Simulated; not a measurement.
## Be2C: what the settings do to the optical spectrum

How far do the settings move the optical read-outs of Be2C? The cell comes from an older database entry, whose edges can differ from later determinations, mostly by under a per cent.

Main program and level: unnamed code; DFT, PBE, plane-wave PAW, default files, scalar-relativistic, independent-particle optical response without local fields.

The database entry behind the starting cell differs from later determinations by our own check (0.1 to 0.3 % short, probably kX units), so it need not match the best structure at ambient conditions.

### 1. Set-up

It takes space group Fm-3m (No. 225, cubic). The conventional cell has a = 4.330 Å, b = 4.330 Å, c = 4.330 Å, α = 90.00°, β = 90.00°, γ = 90.00°. Nearest to C lie 8 Be at 1.87 Å. Be has 4 C at 1.87 Å nearest. Farther neighbours are not listed.

Structure file:

```cif
data_structure
_symmetry_space_group_name_H-M 'P 1'
_symmetry_Int_Tables_number 1
_cell_length_a 3.0618
_cell_length_b 3.0618
_cell_length_c 3.0618
_cell_angle_alpha 60.000
_cell_angle_beta 60.000
_cell_angle_gamma 60.000
_cell_volume 20.30
loop_
_atom_site_label
_atom_site_type_symbol
_atom_site_fract_x
_atom_site_fract_y
_atom_site_fract_z
_atom_site_occupancy
C1 C 0.00000 0.00000 0.00000 1
Be2 Be 0.75000 0.75000 0.75000 1
Be3 Be 0.25000 0.25000 0.25000 1
```

### 2. Spectrum

With the density converged, the vertical transitions are summed over the zone.

The input, input.yaml:

```yaml
crystal:
  lattice:
    - [0.0, 2.165, 2.165]
    - [2.165, 0.0, 2.165]
    - [2.165, 2.165, 0.0]
  atoms:
    - { symbol: C, position: [0.0, 0.0, 0.0] }
    - { symbol: Be, position: [0.75, 0.75, 0.75] }
    - { symbol: Be, position: [0.25, 0.25, 0.25] }
kpoints:
  mp_grid: { grid: [9, 9, 9] }
scf:
  occupations: { method: fixed }
hamiltonian:
  xc: pbe
  pseudopotentials: { kind: paw }
output:
  optics:
    e_range: [0, 22]
    de: 0.05
    sigma: 0.15
    nscf_kmesh: { grid: [12, 12, 12] }
    bands: { spectra_wanted_up_to: 22 }
```

Launch:

```sh
dft run input.yaml --threads 4 --pin off --max-ram 8192MiB --backend cpu --events-out ev --progress --plain --runs-dir out
```

Numbers of over 12 decimals in the logs are rounded to 6 here.

The log of the run:

```text
[...]
Crystal: 3 atoms, lattice volume = 20.296 Å³
Basis set: ecut = 420 eV, 411 PW (Γ)
Bands: 8, of which v1, the nominal top of the filled ones, is band 4 counted from 1 (3 counted from 0)
[...]
Space group: Fm-3m (ITA 225), of the structure as read, at distance tolerance 2.7e-5 Å
k-points: 35 of 729
[...]
preconditioner: auto → none  [insulator: Δε(μ)=1.312 eV  Ē_g=13.900 eV  n_scr=0 (ndim 8)  ℏωp=23.3 eV  f_vac=0.000  ε∞_Penn≈3.8]
[...]
SCF 1 converged in 7 iterations: F = -437.172134 eV  dr2 = 4.57e-12
[...]
SCF converged after 7 iterations
Free energy (F): -437.172134 eV
[...]
Fermi energy:    9.578859 eV
[...]
(head of the table of spectra)
# eps_inf(xx yy zz) = 7.245973 7.245973 7.245973
# eps_inf_bands = all
# eps_inf_summed_bands(xx yy zz) = 7.233533 7.233533 7.233533
# eps_inf_completed(xx yy zz) = 7.245973 7.245973 7.245973
# k_sum = mesh_cells
# eps2_relative_error = 0.0008
# eps_inf_relative_error = 0.0037
# f_sum_n_eff(xx yy zz) = 7.318239 7.318239 7.318239 of n_electrons = 8.000000
# f_sum_n_eff_momentum_only(xx yy zz) = 7.818436 7.818436 7.818436
# n_bands = 19
# n_bands_set_by = photon_energy
# valid_up_to_ev = 35.378166
# evaluated_top_ev = 60.350000
# all_electron_strengths = true
# band_completion = completed
# lanczos_steps = 6
# wanted_up_to_ev = 22.000000
# change_inside_cells = 0.0004 (estimated)
```

Wall time 1.7 s (4 threads of AMD EPYC 9R45, shared host); peak memory 0.51 GiB; 6 s of CPU time.

Numbers from this step:

```
electronic dielectric constant ε∞, mean over x, y and z (by symmetry where fewer were run) : 7.246
absorption onset, first axis (α over 10⁴ cm⁻¹, or the direct gap if that lies higher)      : 4.135 eV
main peak of Im epsilon, first axis                                                        : 7.374 eV
least direct gap on the mesh                                                               : 4.135 eV
bands summed                                                                               : 19
spectra valid up to                                                                        : 35.38 eV
program's estimate of the k-sum error in Im epsilon                                        : 0.08 %
electrons in the f-sum                                                                     : 7.318
```

The Im ε, any direction has structure finer than the step of the table below, so its rows give means over 1 eV, whole bins alone (the curve runs from 0 to 22 eV). Peaks (eV: height): 7.3: 34.2.

Im ε, any direction against photon energy; means over each step:

photon energy (eV), Im ε, any direction and a bar:
```
        3        0.0 
        4        0.5 #
        5        2.8 ####
        6        5.9 ########
        7       22.9 ##############################
        8       16.5 ######################
        9        8.7 ###########
       10        5.8 ########
       11        4.4 ######
       12        2.9 ####
       13        2.0 ###
       14        1.4 ##
       15        1.1 #
       16        0.8 #
       17        0.6 #
       18        0.5 #
       19        0.4 
       20        0.3 
       21        0.3
```

### 3. Sum at the mesh points, 12×12×12

Without k·p interpolation the sum runs over the mesh points alone, as most programs do it; it is cheaper and noisier.

input.yaml: that of step 2 with these lines changed.

```diff
@@ -22,2 +22,3 @@
     nscf_kmesh: { grid: [12, 12, 12] }
+    kdotp_interpolation: "off"
     bands: { spectra_wanted_up_to: 22 }
```

The log of the run:

```text
[...]
Crystal: 3 atoms, lattice volume = 20.296 Å³
Basis set: ecut = 420 eV, 411 PW (Γ)
Bands: 8, of which v1, the nominal top of the filled ones, is band 4 counted from 1 (3 counted from 0)
[...]
k-points: 35 of 729
[...]
SCF 1 converged in 7 iterations: F = -437.172134 eV  dr2 = 4.57e-12
[...]
SCF converged after 7 iterations
Free energy (F): -437.172134 eV
[...]
Fermi energy:    9.578859 eV
[...]
(head of the table of spectra)
# eps_inf(xx yy zz) = 7.248523 7.248523 7.248523
# eps_inf_bands = all
# eps_inf_summed_bands(xx yy zz) = 7.236084 7.236084 7.236084
# eps_inf_completed(xx yy zz) = 7.248523 7.248523 7.248523
# k_sum = mesh_points (output.optics.kdotp_interpolation: off)
# eps_inf_relative_error = 0.0055
# f_sum_n_eff(xx yy zz) = 7.318235 7.318235 7.318235 of n_electrons = 8.000000
# f_sum_n_eff_momentum_only(xx yy zz) = 7.818703 7.818703 7.818703
# n_bands = 19
# n_bands_set_by = photon_energy
# valid_up_to_ev = 35.378166
# evaluated_top_ev = 60.350000
# all_electron_strengths = true
# band_completion = completed
# lanczos_steps = 6
# wanted_up_to_ev = 22.000000
```

Wall time 0.98 s (4 threads); peak memory 0.34 GiB; 3.1 s of CPU time.

Numbers from this step:

| Property | Result |
| --- | --- |
| electronic dielectric constant ε∞, mean over x, y and z (by symmetry where fewer were run) | 7.249 |

The sum runs over mesh points 0.21 Å⁻¹ apart with no interpolation, so peaks are partly noise of the mesh and static values carry its error.

The Im ε has structure finer than the step of the table below, so its rows give means over 1 eV, whole bins alone (the curve runs from 0 to 22 eV). Peaks (eV: height): base run 7.3: 34.2; sum at the mesh points, 12×12×12 7.3: 35.1, 8.2: 26.0.

The runs together. Table of Im ε by photon energy; means over each step:

```csv
photon energy (eV),base run,"sum at the mesh points, 12×12×12"
3,0,0
4,0.528,0.330
5,2.82,2.90
6,5.89,5.95
7,22.9,23.4
8,16.5,17.9
9,8.72,6.85
10,5.84,5.75
11,4.36,5.00
12,2.86,2.34
13,2.03,1.98
14,1.42,1.56
15,1.10,1.13
16,0.798,0.662
17,0.631,0.626
18,0.491,0.622
19,0.376,0.287
20,0.306,0.337
21,0.270,0.240
```

ε∞ stays at 7.25 and the least direct gap stays at 4.14 eV, in 56 % of the base run's time.

### 4. Norm-conserving files

Norm-conserving potentials need a higher cutoff and treat the core region otherwise than PAW, so they check the potentials.

This step: DFT, PBE, plane waves, norm-conserving files, scalar-relativistic, independent-particle optical response without local fields.

input.yaml: that of step 3 with these lines changed.

```diff
@@ -15,3 +15,3 @@
   xc: pbe
-  pseudopotentials: { kind: paw }
+  pseudopotentials: { kind: nc }
 output:
@@ -22,3 +22,2 @@
     nscf_kmesh: { grid: [12, 12, 12] }
-    kdotp_interpolation: "off"
     bands: { spectra_wanted_up_to: 22 }
```

The log of the run:

```text
[...]
Crystal: 3 atoms, lattice volume = 20.296 Å³
Basis set: ecut = 1800 eV, 3527 PW (Γ)
Bands: 10, of which v1, the nominal top of the filled ones, is band 6 counted from 1 (5 counted from 0)
[...]
k-points: 35 of 729
[...]
SCF 1 converged in 7 iterations: F = -947.536307 eV  dr2 = 1.53e-10
[...]
SCF converged after 7 iterations
Free energy (F): -947.536307 eV
[...]
Fermi energy:    10.002644 eV
[...]
(head of the table of spectra)
# eps_inf(xx yy zz) = 7.246758 7.246758 7.246758
# eps_inf_bands = all
# eps_inf_summed_bands(xx yy zz) = 7.229937 7.229937 7.229937
# eps_inf_completed(xx yy zz) = 7.246758 7.246758 7.246758
# k_sum = mesh_cells
# eps2_relative_error = 0.0008
# eps_inf_relative_error = 0.0037
# f_sum_n_eff(xx yy zz) = 8.434610 8.434610 8.434610 of n_electrons = 12.000000
# f_sum_n_eff_momentum_only(xx yy zz) = 8.805015 8.805015 8.805015
# n_bands = 21
# n_bands_set_by = photon_energy
# valid_up_to_ev = 35.397203
# evaluated_top_ev = 144.900000
# band_completion = completed
# lanczos_steps = 12
# wanted_up_to_ev = 22.000000
# change_inside_cells = 0.0004 (estimated)
```

The job ended after 3.6 s (4 threads; peak memory 0.75 GiB; 13 s of CPU time).

This step gave:

| Property | Result |
| --- | --- |
| electronic dielectric constant ε∞, mean over x, y and z (by symmetry where fewer were run) | 7.247 |
| absorption onset, first axis (α over 10⁴ cm⁻¹, or the direct gap if that lies higher) | 4.138 eV |
| main peak of Im epsilon, first axis | 7.373 eV |
| least direct gap on the mesh | 4.138 eV |
| bands summed | 21 |
| spectra valid up to | 35.40 eV |
| electrons in the f-sum | 8.435 |

The Im ε has structure finer than the step of the table below, so its rows give means over 1 eV, whole bins alone (the curve runs from 0 to 22 eV). Peaks (eV: height): base run 7.3: 34.2; norm-conserving files 7.3: 34.2.

The runs together. Table of Im ε by photon energy; means over each step:

| photon energy (eV) | base run | norm-conserving files |
| --- | --- | --- |
| 3 | 0 | 0 |
| 4 | 0.528 | 0.522 |
| 5 | 2.82 | 2.81 |
| 6 | 5.89 | 5.90 |
| 7 | 22.9 | 22.9 |
| 8 | 16.5 | 16.5 |
| 9 | 8.72 | 8.71 |
| 10 | 5.84 | 5.83 |
| 11 | 4.36 | 4.36 |
| 12 | 2.86 | 2.86 |
| 13 | 2.03 | 2.02 |
| 14 | 1.42 | 1.42 |
| 15 | 1.10 | 1.09 |
| 16 | 0.798 | 0.796 |
| 17 | 0.631 | 0.628 |
| 18 | 0.491 | 0.489 |
| 19 | 0.376 | 0.375 |
| 20 | 0.306 | 0.304 |
| 21 | 0.270 | 0.268 |

ε∞ stays at 7.25, the least direct gap stays at 4.14 eV, the onset stays at 4.14 eV and the main peak stays at 7.37 eV, at 2.1 times the base run's time.

### 5. Cost and result

Times are for 4 threads of AMD EPYC 9R45, shared host. The series side by side:

```
no.                                                 run  electronic dielectric constant ε∞, mean over x, y and z (by symmetry where fewer were run)  least direct gap on the mesh (eV)    time  memory (GiB)
  1                                            spectrum                                                                                       7.246                              4.135   1.7 s          0.51
  2  sum at the mesh points, 12×12×12 (k not converged)                                                                                       7.249                              4.135  0.98 s          0.34
  3                               norm-conserving files                                                                                       7.247                              4.138   3.6 s          0.75
```

### 6. Results

```json
{
 "electronic dielectric constant ε∞, mean over x, y and z (by symmetry where fewer were run) (independent particles)": "7.25",
 "absorption onset, first axis (α over 10⁴ cm⁻¹, or the direct gap if that lies higher)": "4.14 eV",
 "main peak of Im epsilon, first axis": "7.37 eV"
}
```

**Reading.** ε∞ changes by under 1 % in “sum at the mesh points, 12×12×12” and “norm-conserving files”. Lines 0.15 eV wide carry a tail of absorption under the direct gap, past the threshold already at 4.05 eV. Excitons and phonon-assisted transitions are missing, and so are local fields; PBE gaps are as a rule too small, which pulls the onset down and ε∞ up. In the base run ε includes the program's bounded estimate of what the bands above those summed add.

[Logs are printed without paths, hosts, clocks, repeated set-up lines and the standing remarks that a program may print on its own settings, such as how far it seeks lower states.]

[Hosts, paths, dates, database ids (printed as entryN), source tags and the programs' standing remarks are cut or masked in the printed files.]
